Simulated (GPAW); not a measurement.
# Optical response of TiSi2

Aim: the dielectric function of TiSi2, and the optical constants that follow from it.

Method: DFT, LDA, plane-wave PAW (GPAW data sets), scalar-relativistic, RPA, optical limit, in GPAW 26.7.0.

Report form: the programs' logs are mostly left out.

### 1. Starting point

The structure is orthorhombic, space group Cmcm (No. 63). Conventional cell: a = 3.458 Å, b = 13.243 Å, c = 3.492 Å, α = 90.00°, β = 90.00°, γ = 90.00°. Nearest to Ti lie 10 Si at 2.53 to 2.75 Å. Nearest to Si lie 4 Si at 2.46 Å and 4 Ti at 2.61 Å. Nearest to Si lie 2 Si at 2.33 Å and 6 Ti at 2.53 to 2.75 Å. Farther neighbours are not listed.

### 2. Ground state

First the ground state: is it a metal or has it a gap?

This step: DFT, LDA, plane-wave PAW (GPAW data sets), scalar-relativistic, ground state (GPAW 26.7.0).

The input, gs.py:

```python
from ase import Atoms
from ase.dft.bandgap import bandgap
from gpaw import GPAW, PW, FermiDirac

atoms = Atoms(['Ti', 'Ti', 'Si', 'Si', 'Si', 'Si'],
              cell=[[1.729072362900, -6.621298296600, 0.000000000000],
                    [1.729072362900, 6.621298296600, 0.000000000000],
                    [0.000000000000, 0.000000000000, 3.492394896200]],
              scaled_positions=[[0.103118080000, 0.896881920000, 0.250000000000],
                                [0.896881920000, 0.103118080000, 0.750000000000],
                                [0.750314820000, 0.249685180000, 0.250000000000],
                                [0.249685180000, 0.750314820000, 0.750000000000],
                                [0.441748550000, 0.558251450000, 0.250000000000],
                                [0.558251450000, 0.441748550000, 0.750000000000]],
              pbc=[True, True, True])
atoms.calc = GPAW(mode=PW(500), xc='LDA', kpts={'size': (7, 7, 6), 'gamma': True},
                  occupations=FermiDirac(0.05), maxiter=150, txt='gs.txt')
print('energy (eV)', atoms.get_potential_energy())
print('Fermi level (eV)', atoms.calc.get_fermi_level())
print('valence electrons', atoms.calc.get_number_of_electrons())
print('gap (eV)', bandgap(atoms.calc, output=None)[0])
print('direct gap (eV)', bandgap(atoms.calc, direct=True, output=None)[0])
atoms.calc.write('gs.gpw')
```

Command:

```sh
OMP_NUM_THREADS=1 python gs.py
```

The job ended after 95 s (1 thread of Intel Xeon Platinum 8488C (Sapphire Rapids), shared host; peak memory 0.29 GiB).

Numbers from this step:

* energy: -42.62 eV
* Fermi energy: 10.64 eV
* electrons: 40

There are states at the Fermi level within the smearing, so the occupations stay smeared and the carriers get a Drude term.

### 3. Bands for the response

At the fixed density, many empty bands are solved on the mesh of the response, since the spectrum sums over them.

This step: DFT, LDA, plane-wave PAW (GPAW data sets), scalar-relativistic, bands at fixed density (GPAW 26.7.0).

The input, nscf.py:

```python
from ase.dft.bandgap import bandgap
from gpaw import GPAW, FermiDirac

calc = GPAW('gs.gpw').fixed_density(kpts={'size': (9, 9, 9), 'gamma': True}, nbands=63, convergence={'bands': 57},
                                    occupations=FermiDirac(0.05), txt='nscf.txt')
print('gap (eV)', bandgap(calc, output=None)[0])
print('direct gap (eV)', bandgap(calc, direct=True, output=None)[0])
print('top band over the Fermi level (eV)', min(calc.get_eigenvalues(kpt=k)[56] for k in range(len(calc.get_ibz_k_points()))) - calc.get_fermi_level())
calc.write('full.gpw', mode='all')
```

Command:

```sh
OMP_NUM_THREADS=1 python nscf.py
```

It took 9.2 min on 1 thread; peak memory 0.74 GiB.

### 4. Spectrum

The spectrum is a sum over vertical transitions between filled and empty bands at the fixed density, so many empty bands are needed.

This step: DFT, LDA, plane-wave PAW (GPAW data sets), scalar-relativistic, RPA, optical limit (GPAW 26.7.0).

The input, df.py:

```python
from gpaw.response.df import DielectricFunction

df = DielectricFunction('full.gpw', frequencies={'type': 'nonlinear', 'domega0': 0.03, 'omega2': 8},
                        ecut=50,
                        eta=0.15,
                        nbands=57,
                        rate=0.05,
                        txt='df.txt')
for direction in ['x', 'y', 'z']:
    df.get_dielectric_function(xc='RPA', direction=direction, filename=f'df_{direction}.csv')
```

Command:

```sh
OMP_NUM_THREADS=1 python df.py
```

The job ended after 2.6 min (1 thread; peak memory 0.38 GiB).

Some rows of df_x.csv (energy; Re and Im without local fields; Re and Im with them):

```text
0.000000, 4585.450423, 0.000000, 4585.387394, 0.000000
0.460735, -28.636931, 40.066493, -28.947380, 40.115307
0.943989, 18.060957, 25.021314, 17.872829, 24.925433
1.451455, 9.476061, 27.059064, 9.285374, 26.903393
1.984998, 10.135926, 20.040773, 10.189189, 19.698064
2.546682, 8.135942, 22.596117, 8.321154, 22.386922
3.138794, 3.886035, 18.547942, 4.028636, 18.443512
3.763875, 3.855695, 19.172116, 4.223092, 19.128711
4.424758, -1.249903, 16.722899, -1.119346, 17.083783
5.124608, -1.579547, 15.452024, -1.706352, 15.851828
5.866977, -4.236072, 13.177536, -4.493942, 13.293041
6.655862, -6.202559, 8.980565, -6.498020, 8.869744
7.495775, -6.889306, 6.810400, -6.893006, 6.511207
8.391833, -5.210679, 4.114529, -5.088234, 4.017017
9.349861, -4.569156, 2.565020, -4.468923, 2.513062
10.376517, -3.367020, 1.493443, -3.259481, 1.496947
11.479449, -2.419015, 0.983803, -2.343510, 1.000075
12.667487, -1.809306, 0.732191, -1.714544, 0.792759
13.950874, -1.238187, 0.348327, -1.239372, 0.454361
```

The Im ε has structure finer than the step of the table below, so its rows give means over 0.5 eV, whole bins alone (the curve runs from 0.305 to 14.0 eV). Peaks (eV: height): E ∥ x 1.18: 29.0; E ∥ y 1.01: 28.3, 1.70: 28.6, 2.36: 27.5, 5.42: 19.8; E ∥ z 1.52: 21.6, 4.07: 24.9.

Sum at mesh points, not converged in k. The Im ε by photon energy; means over each step:

```csv
photon energy (eV),E ∥ x,E ∥ y,E ∥ z
1.0,26.0,26.0,19.8
1.5,24.7,27.0,20.6
2.0,20.1,25.5,17.7
2.5,21.6,25.1,16.3
3.0,19.4,20.8,15.2
3.5,17.9,16.4,17.3
4.0,18.7,15.4,23.1
4.5,16.6,13.9,19.8
5.0,15.6,16.3,18.0
5.5,14.6,18.5,17.4
6.0,12.8,14.5,14.2
6.5,10.1,11.8,10.9
7.0,8.13,9.19,8.58
7.5,6.37,5.97,6.37
8.0,4.59,4.09,4.44
8.5,3.96,3.09,3.33
9.0,3.16,2.47,2.56
9.5,2.27,1.98,1.94
10.0,1.72,1.64,1.52
10.5,1.43,1.32,1.22
11.0,1.18,1.14,1.07
11.5,0.993,0.974,0.956
12.0,0.877,0.860,0.768
12.5,0.809,0.724,0.661
13.0,0.710,0.584,0.545
13.5,0.538,0.497,0.443
```

Values under 1 per cm are given as 1; sum at mesh points, not converged in k. The absorption coefficient by photon energy:

| photon energy (eV) | E ∥ x (1/cm) | E ∥ y (1/cm) | E ∥ z (1/cm) |
| --- | --- | --- | --- |
| 0.492 | 2.8e5 | 1.0e5 | 2.2e5 |
| 1.010 | 2.7e5 | 2.6e5 | 2.4e5 |
| 1.486 | 4.6e5 | 4.0e5 | 3.6e5 |
| 1.985 | 4.9e5 | 5.5e5 | 4.4e5 |
| 2.508 | 7.0e5 | 8.0e5 | 5.4e5 |
| 3.018 | 8.5e5 | 9.3e5 | 6.1e5 |
| 3.510 | 9.2e5 | 9.8e5 | 7.5e5 |
| 3.980 | 1.2e6 | 1.1e6 | 1.2e6 |
| 4.516 | 1.3e6 | 1.1e6 | 1.4e6 |
| 4.981 | 1.4e6 | 1.3e6 | 1.6e6 |
| 5.515 | 1.7e6 | 1.9e6 | 1.9e6 |
| 6.021 | 1.9e6 | 2.0e6 | 2.0e6 |
| 6.494 | 2.1e6 | 2.1e6 | 2.2e6 |
| 6.985 | 2.0e6 | 2.3e6 | 2.2e6 |
| 7.496 | 2.2e6 | 2.3e6 | 2.2e6 |
| 8.026 | 2.1e6 | 2.2e6 | 2.2e6 |
| 8.516 | 2.1e6 | 2.1e6 | 2.1e6 |
| 9.023 | 2.1e6 | 2.1e6 | 2.1e6 |
| 9.483 | 2.1e6 | 2.0e6 | 2.0e6 |
| 10.026 | 2.0e6 | 2.0e6 | 2.0e6 |
| 10.519 | 1.9e6 | 1.9e6 | 1.9e6 |
| 11.029 | 1.9e6 | 1.9e6 | 1.8e6 |
| 11.479 | 1.8e6 | 1.8e6 | 1.8e6 |
| 12.023 | 1.8e6 | 1.8e6 | 1.8e6 |
| 12.504 | 1.7e6 | 1.8e6 | 1.8e6 |
| 13.000 | 1.7e6 | 1.7e6 | 1.7e6 |
| 13.512 | 1.7e6 | 1.6e6 | 1.6e6 |

Sum at mesh points, not converged in k. Loss function −Im 1/ε at q → 0 against energy loss; read off at these points:

```
energy loss (eV)   E ∥ x   E ∥ y   E ∥ z
             0.5  0.0218  0.0238  0.0348
             1.0  0.0257  0.0197  0.0308
             1.5  0.0357  0.0230  0.0322
             2.0  0.0400  0.0330  0.0408
             2.5  0.0384  0.0378  0.0438
             3.0  0.0475  0.0462  0.0448
             3.5  0.0528  0.0606  0.0389
             4.0  0.0528  0.0618  0.0374
             4.5  0.0613  0.0696  0.0505
             5.0  0.0640  0.0602  0.0576
             5.5  0.0628  0.0505  0.0533
             6.0  0.0661  0.0586  0.0575
             6.5  0.0664  0.0628  0.0598
             7.0  0.0772  0.0576  0.0651
             7.5  0.0724  0.0618  0.0666
             8.0  0.0876  0.0651  0.0677
             8.5  0.0981  0.0786  0.0758
             9.0  0.0915  0.0829  0.0817
             9.5  0.0940  0.0973  0.0874
            10.0   0.108   0.109  0.0966
            10.5   0.119   0.119   0.107
            11.0   0.133   0.135   0.130
            11.5   0.155   0.150   0.145
            12.0   0.182   0.177   0.151
            12.5   0.216   0.182   0.170
            13.0   0.226   0.202   0.192
            13.5   0.223   0.226   0.199
```

Sum at mesh points, not converged in k. The reflectivity at normal incidence by photon energy; read off at these points:

```csv
photon energy (eV),E ∥ x (%),E ∥ y (%),E ∥ z (%)
0.500,73.5,50.2,67.8
0.750,51.3,53.8,46.6
1.000,53.5,55.2,49.7
1.212,55.0,52.2,48.5
1.250,54.9,52.2,48.4
1.500,53.7,54.5,50.0
1.750,49.3,54.7,48.0
2.000,48.4,52.0,46.3
2.250,49.1,53.6,45.4
2.500,51.0,54.1,45.1
2.585,51.3,53.4,45.3
2.750,50.5,52.7,44.0
3.000,50.1,52.5,43.7
3.250,48.1,50.9,43.8
3.500,47.8,49.3,45.8
3.750,49.6,46.3,48.9
4.000,51.2,48.1,53.1
4.250,51.4,46.2,54.5
4.380,52.5,44.7,52.5
4.500,51.7,44.8,52.4
4.750,50.3,45.0,53.5
5.000,50.8,47.1,52.9
5.250,52.8,50.9,54.1
5.500,54.8,56.4,57.0
5.750,54.8,57.7,58.5
6.000,56.4,58.4,59.4
6.250,58.3,59.5,61.1
6.500,61.2,60.3,62.8
6.750,59.4,62.0,62.5
7.000,60.0,65.7,63.5
7.250,61.2,68.4,65.6
7.500,64.4,68.7,66.4
7.670,65.9,69.5,67.8
7.750,65.8,70.0,68.6
8.000,64.0,71.2,69.8
8.147,63.5,71.8,70.0
8.250,63.7,71.5,70.1
8.500,63.1,70.2,70.0
8.750,64.1,69.5,70.8
9.000,67.1,71.4,71.1
9.250,68.5,70.9,72.5
9.500,69.6,70.4,72.4
9.684,71.0,70.6,72.9
9.750,71.0,70.7,73.1
10.000,69.8,70.1,72.9
10.250,70.0,71.5,73.2
10.500,70.2,71.1,73.4
10.750,69.7,70.2,72.6
11.000,70.1,70.4,71.7
11.250,70.1,69.3,70.2
11.500,69.4,70.4,70.8
11.750,69.0,69.4,71.7
12.000,68.2,68.9,72.6
12.250,67.6,68.6,71.4
12.500,66.2,70.5,72.3
12.750,66.1,70.8,73.0
13.000,67.2,71.2,72.8
13.250,68.9,70.7,72.5
13.500,70.9,71.5,74.5
13.750,70.7,71.5,74.9
```

Sum at mesh points, not converged in k. Table of Im ε, E ∥ x by photon energy; read off at these points:

| photon energy (eV) | without local fields | with local fields |
| --- | --- | --- |
| 0.50 | 33.7 | 33.7 |
| 1.00 | 26.7 | 26.5 |
| 1.18 | 29.1 | 29.0 |
| 1.50 | 25.6 | 25.4 |
| 2.00 | 20.0 | 19.6 |
| 2.50 | 22.5 | 22.3 |
| 3.00 | 19.9 | 19.8 |
| 3.50 | 17.7 | 17.6 |
| 4.00 | 18.7 | 18.8 |
| 4.50 | 15.9 | 16.2 |
| 5.00 | 15.2 | 15.6 |
| 5.50 | 14.7 | 14.9 |
| 6.00 | 12.9 | 13.0 |
| 6.50 | 10.0 | 9.92 |
| 7.00 | 8.37 | 8.06 |
| 7.50 | 6.78 | 6.48 |
| 8.00 | 4.81 | 4.57 |
| 8.50 | 4.07 | 3.97 |
| 9.00 | 3.20 | 3.14 |
| 9.50 | 2.34 | 2.30 |
| 10.00 | 1.76 | 1.73 |
| 10.50 | 1.40 | 1.40 |
| 11.00 | 1.15 | 1.18 |
| 11.50 | 0.978 | 0.994 |
| 12.00 | 0.842 | 0.876 |
| 12.50 | 0.764 | 0.815 |
| 13.00 | 0.608 | 0.710 |
| 13.50 | 0.415 | 0.528 |

At chosen wavelengths:

```
wavelength (nm)   n x    k x  R (%) x   1/α x   n y    k y  R (%) y   1/α y
           1550  4.37  2.597     50.9   48 nm  5.88  2.058     54.4   60 nm
           1064  4.92  2.941     55.0   29 nm  5.17  2.380     52.7   36 nm
            633  4.02  2.471     48.6   20 nm  4.44  2.781     52.4   18 nm
            532  4.15  2.538     49.7   17 nm  4.43  3.095     54.7   14 nm
            405  3.48  2.786     50.0   12 nm  3.41  3.056     52.6   11 nm
            308  3.18  2.935     51.2  8.4 nm  2.97  2.673     48.1  9.2 nm
            193  1.70  3.158     60.6  4.9 nm  1.85  3.244     60.3  4.7 nm
```

In reflection the computed colour is light grey: x = 0.312, y = 0.330, luminous reflectivity 49 %.

### 5. Results

In words: At this level (LDA, RPA) TiSi2 is a metal. The mesh is too coarse to trust the carriers' weight, the reflectivity or the colour to better than tens of per cent. In reflection the computed colour is light grey: x = 0.312, y = 0.330, luminous reflectivity 49 %. The carriers' damping of 0.05 eV is typed, not computed; it shapes the response at the lowest energies. The atoms keep their fractional positions in the strained cell; they aren't relaxed. In this version of GPAW the matrix elements of the optical limit are incomplete, which can lower ε − 1 by up to a tenth where first-row anions or d states rule, and shift it by more in d metals. GPAW's carrier term has the form −ωp²/(ω + i·rate)², which damps like twice the rate and fails at low energy, so the curves leave the lowest energies out. The sum runs over mesh points 0.21 Å⁻¹ apart with no interpolation, so peaks are partly noise of the mesh, and the Drude plasma energy, a sum over the Fermi surface, isn't converged. Besides steps told in other documents, this task had 3 steps that ran out of time; those not told in a step above aren't shown.

[Machine, clock and banner lines and Python warnings are left out of the logs.]

[Logs are printed without paths, hosts, clocks, repeated set-up lines and the standing remarks that a program may print on its own settings, such as how far it seeks lower states.]

[Hosts, paths, dates, database ids (printed as entryN), source tags and the programs' standing remarks are cut or masked in the printed files.]
